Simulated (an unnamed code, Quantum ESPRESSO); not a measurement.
**GdS (Fm-3m): what a setting does to the phonons**

Which settings are enough for the phonons of GdS (Fm-3m)?

Main program and level: Quantum ESPRESSO 7.5; DFT PBEsol, scalar-relativistic, plane waves, PseudoDojo norm-conserving, 4f in core pseudopotentials.

## (1) Starting point

Symmetry: Fm-3m, No. 225, cubic system. The conventional cell has a = 5.591 Å, b = 5.591 Å, c = 5.591 Å, α = 90.00°, β = 90.00°, γ = 90.00°. Nearest to Gd lie 6 S at 2.80 Å. S has 6 Gd at 2.80 Å nearest. Farther neighbours and most contacts between anions are not listed.

As a file:

```cif
data_structure
_symmetry_space_group_name_H-M 'Fm-3m'
_symmetry_Int_Tables_number 225
_cell_length_a 5.5912
_cell_length_b 5.5912
_cell_length_c 5.5912
_cell_angle_alpha 90.000
_cell_angle_beta 90.000
_cell_angle_gamma 90.000
_cell_volume 174.79
loop_
_atom_site_label
_atom_site_type_symbol
_atom_site_symmetry_multiplicity
_atom_site_Wyckoff_symbol
_atom_site_fract_x
_atom_site_fract_y
_atom_site_fract_z
_atom_site_occupancy
Gd1 Gd 4 a 0.00000 0.00000 0.00000 1
S1 S 4 b 0.00000 0.50000 0.00000 1
```

## (2) A probe with smearing

Before anything dear is run, a loose run with smearing shows whether this is a metal and how far the cell is from rest.

probe.in reads:

```
 &control
    calculation='scf',
    prefix='x',
    outdir='./tmp',
    pseudo_dir='./pseudo',
    tprnfor=.true.,
    tstress=.true.,
    verbosity='high',
 /
 &system
    ibrav=2,
    celldm(1)=10.56583066,
    nat=2,
    ntyp=2,
    ecutwfc=44.0,
    input_dft='pbesol',
    occupations='smearing',
    smearing='gaussian',
    degauss=0.01,
 /
 &electrons
    conv_thr=1.0d-07,
    mixing_beta=0.7,
    electron_maxstep=100,
 /
ATOMIC_SPECIES
 Gd    157.2500  Gd.upf
 S      32.0600  S.upf
ATOMIC_POSITIONS crystal
 Gd     0.000000000   0.000000000   0.000000000
 S      0.500000000   0.500000000   0.500000000
K_POINTS automatic
 6 6 6 0 0 0
```

The run is started by

```sh
$ OMP_NUM_THREADS=1 mpirun -n 4 pw.x -nk 4 -in probe.in > probe.out
```

Output:

```text
[banners, grids, parts of the stress and lines that vanish by symmetry left out]
Program PWSCF v.7.5
     IMPORTANT: XC functional enforced from input :
     Exchange-correlation= PBESOL
                           (   1   4  10   8   0   0   0)
[...]
kinetic-energy cutoff     =      44.0000  Ry
     charge density cutoff     =     176.0000  Ry
     scf convergence threshold =      1.0E-07
[...]
Exchange-correlation= PBESOL
                           (   1   4  10   8   0   0   0)
[...]
48 Sym. Ops., with inversion, found
[...]
(     0          1          0      )
                  (     0          0          1      )
[...]
(  0.0000000  1.0000000  0.0000000 )
                  (  0.0000000  0.0000000  1.0000000 )
[...]
(     1          0         -1      )
[...]
(  0.0000000 -1.0000000  0.0000000 )
[...]
(     0          1         -1      )
                  (     0          1          0      )
[...]
( -1.0000000  0.0000000  0.0000000 )
                  (  0.0000000  1.0000000  0.0000000 )
[...]
number of k points=    16  Gaussian smearing, width (Ry)=  0.0100
[...]
End of self-consistent calculation
[...]
the Fermi energy is    12.3294 ev
!    total energy              =    -105.37626118 Ry
[...]
convergence has been achieved in   8 iterations
[...]
atom    1 type  1   force =     0.00000000    0.00000000    0.00000000
     atom    2 type  2   force =     0.00000000    0.00000000    0.00000000
[...]
Total force =     0.000000     Total SCF correction =     0.000000
[...]
total   stress  (Ry/bohr**3)                   (kbar)     P=      -46.01
[...]
XML data file, charge density, pseudopotentials, collected wavefunctions

   JOB DONE.
```

The job ended after 2 s (4 MPI ranks of Arm Neoverse V2, shared host).

This step gave:

| Property | Result |
| --- | --- |
| volume per atom | 21.85 Å³ |
| pressure | -4.601 GPa |
| gap on the k-mesh | 0 eV |

No gap opens on this mesh, so smearing is kept; the start stands at -4.6 GPa.

## (3) Relaxation

Frequencies change by per cents with a per cent of volume, so the structure is first brought to rest at this level of theory.

relax.in reads:

```
 &control
    calculation='vc-relax',
    prefix='x',
    outdir='./tmp',
    pseudo_dir='./pseudo',
    tprnfor=.true.,
    tstress=.true.,
    forc_conv_thr=2.0d-05,
    etot_conv_thr=1.0d-07,
    nstep=40,
 /
 &system
    ibrav=2,
    celldm(1)=10.56583066,
    nat=2,
    ntyp=2,
    ecutwfc=44.0,
    input_dft='pbesol',
    occupations='smearing',
    smearing='mv',
    degauss=0.02,
 /
 &electrons
    conv_thr=1.0d-11,
    mixing_beta=0.7,
    electron_maxstep=100,
 /
 &ions
 /
 &cell
    press_conv_thr=0.1,
 /
ATOMIC_SPECIES
 Gd    157.2500  Gd.upf
 S      32.0600  S.upf
ATOMIC_POSITIONS crystal
 Gd     0.000000000   0.000000000   0.000000000
 S      0.500000000   0.500000000   0.500000000
K_POINTS automatic
 10 10 10 0 0 0
```

The run is started by

```sh
$ OMP_NUM_THREADS=1 mpirun -n 4 pw.x -nk 4 -in relax.in > relax.out
```

Output:

```text
[banners, grids, parts of the stress and lines that vanish by symmetry left out]
[banner, memory and clock lines left out]
Program PWSCF v.7.5

[...]
Exchange-correlation= PBESOL
                           (   1   4  10   8   0   0   0)
[...]
kinetic-energy cutoff     =      44.0000  Ry
     charge density cutoff     =     176.0000  Ry
     scf convergence threshold =      1.0E-11
[...]
energy convergence thresh.=      1.0E-07
     force convergence thresh. =      2.0E-05
     press convergence thresh. =      1.0E-01
     Exchange-correlation= PBESOL
                           (   1   4  10   8   0   0   0)
[...]
48 Sym. Ops., with inversion, found
[...]
number of k points=    47  Marzari-Vanderbilt smearing, width (Ry)=  0.0200
[...]
c_bands:  1 eigenvalues not converged
[...]
End of self-consistent calculation
[...]
the Fermi energy is    12.2738 ev
!    total energy              =    -105.37388461 Ry
[...]
convergence has been achieved in  14 iterations
[...]
atom    1 type  1   force =     0.00000000    0.00000000    0.00000000
     atom    2 type  2   force =     0.00000000    0.00000000    0.00000000
     Total force =     0.000000     Total SCF correction =     0.000000
[...]
total   stress  (Ry/bohr**3)                   (kbar)     P=      -45.21
[...]
number of bfgs steps    =   0
[...]
CELL_PARAMETERS (alat= 10.56583066)
[...]
ATOMIC_POSITIONS (crystal)
Gd               0.0000000000        0.0000000000        0.0000000000
S                0.5000000000        0.5000000000        0.5000000000
[...]
New effective cutoffs (rho, wfc):  176.69   44.68
[...]
End of self-consistent calculation
[...]
the Fermi energy is    12.5773 ev
!    total energy              =    -105.37548323 Ry
[...]
convergence has been achieved in   8 iterations
[...]
atom    1 type  1   force =     0.00000000    0.00000000    0.00000000
     atom    2 type  2   force =     0.00000000    0.00000000    0.00000000
     Total force =     0.000000     Total SCF correction =     0.000000
[...]
total   stress  (Ry/bohr**3)                   (kbar)     P=      -24.08
[...]
number of bfgs steps    =   1
[...]
CELL_PARAMETERS (alat= 10.56583066)
[...]
ATOMIC_POSITIONS (crystal)
Gd              -0.0000000000        0.0000000000       -0.0000000000
S                0.5000000000        0.5000000000        0.5000000000
[...]
New effective cutoffs (rho, wfc):  179.75   45.45
[...]
End of self-consistent calculation
[...]
the Fermi energy is    12.9205 ev
!    total energy              =    -105.37604635 Ry
[...]
convergence has been achieved in   9 iterations
[...]
atom    1 type  1   force =     0.00000000    0.00000000    0.00000000
     atom    2 type  2   force =     0.00000000    0.00000000    0.00000000
     Total force =     0.000000     Total SCF correction =     0.000000
[...]
total   stress  (Ry/bohr**3)                   (kbar)     P=        2.02
[...]
number of bfgs steps    =   2
[...]
CELL_PARAMETERS (alat= 10.56583066)
[...]
ATOMIC_POSITIONS (crystal)
[...]
New effective cutoffs (rho, wfc):  179.51   45.39
[...]
End of self-consistent calculation
[...]
the Fermi energy is    12.8940 ev
!    total energy              =    -105.37605001 Ry
[...]
convergence has been achieved in   6 iterations
[...]
atom    1 type  1   force =     0.00000000    0.00000000    0.00000000
     atom    2 type  2   force =     0.00000000    0.00000000    0.00000000
     Total force =     0.000000     Total SCF correction =     0.000000
[...]
total   stress  (Ry/bohr**3)                   (kbar)     P=       -0.08
[...]
number of bfgs steps    =   3
[...]
small trust_radius: resetting bfgs history
[...]
CELL_PARAMETERS (alat= 10.56583066)
[...]
ATOMIC_POSITIONS (crystal)
[...]
New effective cutoffs (rho, wfc):  179.52   45.39
[...]
End of self-consistent calculation
[...]
the Fermi energy is    12.8945 ev
!    total energy              =    -105.37605001 Ry
[...]
convergence has been achieved in   4 iterations
[...]
atom    1 type  1   force =     0.00000000    0.00000000    0.00000000
     atom    2 type  2   force =    -0.00000000   -0.00000000   -0.00000000
     Total force =     0.000000     Total SCF correction =     0.000000
[...]
total   stress  (Ry/bohr**3)                   (kbar)     P=       -0.04
[...]
bfgs converged in   5 scf cycles and   4 bfgs steps
[...]
End of BFGS Geometry Optimization
     Final enthalpy           =    -105.3760500138 Ry
     File ./tmp/x.bfgs deleted, as requested
[...]
CELL_PARAMETERS (alat= 10.56583066)
[...]
ATOMIC_POSITIONS (crystal)
Gd              -0.0000000000        0.0000000000       -0.0000000000
S                0.5000000000        0.5000000000        0.5000000000
[...]
Final scf calculation at the relaxed structure.
[...]
kinetic-energy cutoff     =      44.0000  Ry
     charge density cutoff     =     176.0000  Ry
     scf convergence threshold =      1.0E-13
[...]
press convergence thresh. =      1.0E-01
     Exchange-correlation= PBESOL
                           (   1   4  10   8   0   0   0)
[...]
48 Sym. Ops., with inversion, found
[...]
number of k points=    47  Marzari-Vanderbilt smearing, width (Ry)=  0.0200
[...]
c_bands:  1 eigenvalues not converged
     c_bands:  3 eigenvalues not converged
     c_bands:  2 eigenvalues not converged
     c_bands:  1 eigenvalues not converged
     c_bands:  1 eigenvalues not converged
     c_bands:  4 eigenvalues not converged
[...]
End of self-consistent calculation
[...]
the Fermi energy is    12.8946 ev
!    total energy              =    -105.37589473 Ry
[...]
convergence has been achieved in  15 iterations
[...]
atom    1 type  1   force =    -0.00000000    0.00000000    0.00000000
     atom    2 type  2   force =     0.00000000    0.00000000   -0.00000000
     Total force =     0.000000     Total SCF correction =     0.000000
[...]
total   stress  (Ry/bohr**3)                   (kbar)     P=       -0.99
[...]
XML data file, charge density, pseudopotentials, collected wavefunctions
```

Wall time 21 s (4 MPI ranks); 84 s of CPU time.

Step by step:

```
step  energy less that of the first step (eV)  largest force (eV/Å)  pressure (GPa)  volume (Å³)
   1                                   0.0000                0.0000           -4.52        43.70
   2                                  -0.0218                0.0000           -2.41        42.70
   3                                  -0.0294                0.0000            0.20        41.61
   4                                  -0.0295                0.0000           -0.01        41.70
   5                                  -0.0295                0.0000            0.00        41.69
   6                                  -0.0273                0.0000           -0.10        41.69
```

```
conventional cell, symmetrised  before  after  change
                         a (Å)   5.591  5.504  -1.6 %
                         b (Å)   5.591  5.504  -1.6 %
                         c (Å)   5.591  5.504  -1.6 %
              volume (Å³/atom)   21.85  20.85  -4.6 %
```

Final coordinates:

```cif
data_structure
_symmetry_space_group_name_H-M 'P 1'
_symmetry_Int_Tables_number 1
_cell_length_a 3.8922
_cell_length_b 3.8922
_cell_length_c 3.8922
_cell_angle_alpha 60.000
_cell_angle_beta 60.000
_cell_angle_gamma 60.000
_cell_volume 41.69
loop_
_atom_site_label
_atom_site_type_symbol
_atom_site_fract_x
_atom_site_fract_y
_atom_site_fract_z
_atom_site_occupancy
Gd1 Gd 0.00000 0.00000 0.00000 1
S2 S 0.50000 0.50000 0.50000 1
```

The last row of the table of steps is pw.x's closing run on a basis chosen anew for the final cell, so its energy can jump.

This step gave:

| Quantity | Value |
| --- | --- |
| volume per atom | 20.85 Å³ |
| pressure | -0.09900 GPa |

The volume changes by -4.6 % from the cell with which this run began.

## (4) Self-consistent run for the response

The response is built on this ground state, so it is converged far tighter than an energy would need. Smearing stays on, as the first look found no gap above 0.3 eV.

scf.in reads:

```
 &control
    calculation='scf',
    prefix='x',
    outdir='./tmp',
    pseudo_dir='./pseudo',
    tprnfor=.true.,
    tstress=.true.,
 /
 &system
    ibrav=2,
    celldm(1)=10.40181137,
    nat=2,
    ntyp=2,
    ecutwfc=44.0,
    input_dft='pbesol',
    occupations='smearing',
    smearing='mv',
    degauss=0.02,
 /
 &electrons
    conv_thr=1.0d-12,
    mixing_beta=0.7,
    electron_maxstep=100,
 /
ATOMIC_SPECIES
 Gd    157.2500  Gd.upf
 S      32.0600  S.upf
ATOMIC_POSITIONS crystal
 Gd     0.000000000   0.000000000   0.000000000
 S      0.500000000   0.500000000   0.500000000
K_POINTS automatic
 12 12 12 0 0 0
```

The run is started by

```sh
$ OMP_NUM_THREADS=1 mpirun -n 4 pw.x -nk 4 -in scf.in > scf.out
```

Output:

```text
[banners, grids, parts of the stress and lines that vanish by symmetry left out]
[banner, memory and clock lines left out]
Program PWSCF v.7.5

[...]
Exchange-correlation= PBESOL
                           (   1   4  10   8   0   0   0)
[...]
kinetic-energy cutoff     =      44.0000  Ry
     charge density cutoff     =     176.0000  Ry
     scf convergence threshold =      1.0E-12
[...]
Exchange-correlation= PBESOL
                           (   1   4  10   8   0   0   0)
[...]
48 Sym. Ops., with inversion, found
[...]
number of k points=    72  Marzari-Vanderbilt smearing, width (Ry)=  0.0200
[...]
c_bands:  1 eigenvalues not converged
     c_bands:  1 eigenvalues not converged
[...]
End of self-consistent calculation
[...]
the Fermi energy is    12.8375 ev
!    total energy              =    -105.37630933 Ry
[...]
convergence has been achieved in  21 iterations
[...]
atom    1 type  1   force =     0.00000000    0.00000000    0.00000000
     atom    2 type  2   force =     0.00000000    0.00000000    0.00000000
     Total force =     0.000000     Total SCF correction =     0.000000
[...]
total   stress  (Ry/bohr**3)                   (kbar)     P=       -1.54
[...]
XML data file, charge density, pseudopotentials, collected wavefunctions
```

Wall time 10 s (4 MPI ranks).

Read from the output:

```yaml
pressure: -0.154 GPa
```

The cell stands at -0.15 GPa, close enough for phonons.

## (5) Linear response at Γ

At q = 0 one unit cell holds all displacements; symmetry groups them into irreducible representations that are solved one by one. With smeared occupations no response to a homogeneous field can be asked.

ph.in reads:

```
phonons
 &inputph
    prefix='x',
    outdir='./tmp',
    fildyn='g.dyn',
    tr2_ph=1.0d-18,
    alpha_mix(1)=0.4,
    nmix_ph=8,
 /
0.000000000 0.000000000 0.000000000
```

The run is started by

```sh
$ OMP_NUM_THREADS=1 mpirun -n 4 ph.x -nk 4 -in ph.in > ph.out
```

Output:

```text
[banners, grids, parts of the stress and lines that vanish by symmetry left out]
[banner, memory and clock lines left out]
Program PHONON v.7.5

     ./tmp/x.save/

     IMPORTANT: XC functional enforced from input :
     Exchange-correlation= PBESOL
                           (   1   4  10   8   0   0   0)
     Any further DFT definition will be discarded
     Please, verify this is what you really want

     G-vector sticks info

     Reading collected, re-writing distributed wavefunctions in ./tmp/

     Number and degeneracy of irreps per q-point
       N         xq(1)         xq(2)         xq(3)   N irreps
       1   0.000000000   0.000000000   0.000000000       2
        3   3

     Calculation of q =    0.0000000   0.0000000   0.0000000

Possibly too few bands at point    1   0.00000   0.00000   0.00000

     phonons

     bravais-lattice index     =            2
     lattice parameter (alat)  =      10.4018  a.u.
     unit-cell volume          =     281.3630 (a.u.)^3
     number of atoms/cell      =            2
     number of atomic types    =            2
     kinetic-energy cut-off    =      44.0000  Ry
     charge density cut-off    =     176.0000  Ry
     convergence threshold     =      1.0E-18
     beta                      =       0.4000
     number of iterations used =            8
     Exchange-correlation= PBESOL
                           (   1   4  10   8   0   0   0)

     celldm(1)=   10.40181  celldm(2)=    0.00000  celldm(3)=    0.00000
     celldm(4)=    0.00000  celldm(5)=    0.00000  celldm(6)=    0.00000

     crystal axes: (cart. coord. in units of alat)
               a(1) = ( -0.5000  0.0000  0.5000 )
               a(2) = (  0.0000  0.5000  0.5000 )
               a(3) = ( -0.5000  0.5000  0.0000 )

     reciprocal axes: (cart. coord. in units 2 pi/alat)
               b(1) = ( -1.0000 -1.0000  1.0000 )
               b(2) = (  1.0000  1.0000  1.0000 )
               b(3) = ( -1.0000  1.0000 -1.0000 )

     Atoms inside the unit cell:

     Cartesian axes

     site n.  atom      mass           positions (alat units)
        1  Gd    157.2500   tau(    1) = (    0.00000    0.00000    0.00000  )
        2  S      32.0600   tau(    2) = (   -0.50000    0.50000    0.50000  )

     Computing dynamical matrix for
                    q = (   0.0000000   0.0000000   0.0000000 )

     49 Sym.Ops. (with q -> -q+G )

     G cutoff =  482.3595  (  11017 G-vectors)     FFT grid: ( 32, 32, 32)

     number of k points=    72  Marzari-Vanderbilt smearing, width (Ry)=  0.0200
                       cart. coord. in units 2pi/alat
        k(    1) = (   0.0000000   0.0000000   0.0000000), wk =   0.0011574
        k(    2) = (  -0.0833333   0.0833333  -0.0833333), wk =   0.0092593
        k(    3) = (  -0.1666667   0.1666667  -0.1666667), wk =   0.0092593
        [... further k-points left out ...]

     PseudoPot. # 1 for Gd read from file:
     ./pseudo/Gd.upf
     Pseudo is Norm-conserving + core correction, Zval = 11.0
     Using radial grid of 1776 points,  7 beta functions with:
                l(1) =   0
                l(2) =   0
                l(3) =   1
                l(4) =   1
                l(5) =   2
                l(6) =   2
                l(7) =   3

     PseudoPot. # 2 for S  read from file:
     ./pseudo/S.upf
     Pseudo is Norm-conserving + core correction, Zval =  6.0
     Using radial grid of 1146 points,  6 beta functions with:
                l(1) =   0
                l(2) =   0
                l(3) =   1
                l(4) =   1
                l(5) =   2
                l(6) =   2

     Mode symmetry, O_h (m-3m)  point group:

     Atomic displacements:
     There are    2 irreducible representations

     Representation     1      3 modes -  To be done

     Representation     2      3 modes -  To be done

     Alpha used in Ewald sum =   1.7000

     Representation #   1 modes #   1   2   3

     Self-consistent Calculation
      thresh= 1.000E-02 alpha_mix =  0.400 |ddv_scf|^2 =  3.781E-07
      thresh= 6.149E-05 alpha_mix =  0.400 |ddv_scf|^2 =  1.997E-08
      thresh= 1.413E-05 alpha_mix =  0.400 |ddv_scf|^2 =  1.152E-09
      thresh= 3.394E-06 alpha_mix =  0.400 |ddv_scf|^2 =  1.773E-11
      thresh= 4.211E-07 alpha_mix =  0.400 |ddv_scf|^2 =  5.249E-13
      thresh= 7.245E-08 alpha_mix =  0.400 |ddv_scf|^2 =  8.822E-14
      thresh= 2.970E-08 alpha_mix =  0.400 |ddv_scf|^2 =  4.202E-16
      thresh= 2.050E-09 alpha_mix =  0.400 |ddv_scf|^2 =  2.020E-18
      thresh= 1.421E-10 alpha_mix =  0.400 |ddv_scf|^2 =  3.695E-19

     End of self-consistent calculation

     Convergence has been achieved

     Representation #   2 modes #   4   5   6

     Self-consistent Calculation
      thresh= 1.000E-02 alpha_mix =  0.400 |ddv_scf|^2 =  1.275E-06
      thresh= 1.129E-04 alpha_mix =  0.400 |ddv_scf|^2 =  8.670E-08
      thresh= 2.944E-05 alpha_mix =  0.400 |ddv_scf|^2 =  2.954E-09
      thresh= 5.435E-06 alpha_mix =  0.400 |ddv_scf|^2 =  1.449E-10
      thresh= 1.204E-06 alpha_mix =  0.400 |ddv_scf|^2 =  1.649E-12
      thresh= 1.284E-07 alpha_mix =  0.400 |ddv_scf|^2 =  2.726E-13
      thresh= 5.221E-08 alpha_mix =  0.400 |ddv_scf|^2 =  2.157E-15
      thresh= 4.644E-09 alpha_mix =  0.400 |ddv_scf|^2 =  4.553E-18
      thresh= 2.134E-10 alpha_mix =  0.400 |ddv_scf|^2 =  6.113E-19

     End of self-consistent calculation

     Convergence has been achieved

     Number of q in the star =    1
     List of q in the star:
          1   0.000000000   0.000000000   0.000000000

     Diagonalizing the dynamical matrix

     q = (    0.000000000   0.000000000   0.000000000 )

 **************************************************************************
     freq (    1) =      -0.187266 [THz] =      -6.246529 [cm-1]
     freq (    2) =      -0.187266 [THz] =      -6.246529 [cm-1]
     freq (    3) =      -0.187266 [THz] =      -6.246529 [cm-1]
     freq (    4) =       8.450321 [THz] =     281.872373 [cm-1]
     freq (    5) =       8.450321 [THz] =     281.872373 [cm-1]
     freq (    6) =       8.450321 [THz] =     281.872373 [cm-1]
 **************************************************************************

     Mode symmetry, O_h (m-3m)  point group:

     freq (   1-   3) =         -6.2  [cm-1]   --> T_1u G_15  G_4- I
     freq (   4-   6) =        281.9  [cm-1]   --> T_1u G_15  G_4- I
```

It took 59 s on 4 MPI ranks.

Read from the output:

| Quantity | Value |
| --- | --- |
| largest acoustic frequency at the zone centre before the sum rule | -6.25 cm⁻¹ |
| highest optical zone-centre mode (no LO-TO term) | 281.9 cm⁻¹ |
| lowest optical zone-centre mode | 281.9 cm⁻¹ |

The acoustic modes at Γ come out as far as 6.2 cm⁻¹ from zero, where they should vanish, a small numerical error.

[end of part 1 of 4]

[Host names and launcher messages were left out of these logs when they were recorded.]

[Logs are printed without paths, hosts, clocks, repeated set-up lines and the standing remarks that a program may print on its own settings, such as how far it seeks lower states.]

[Hosts, paths, dates, database ids (printed as entryN), source tags and the programs' standing remarks are cut or masked in the printed files.]
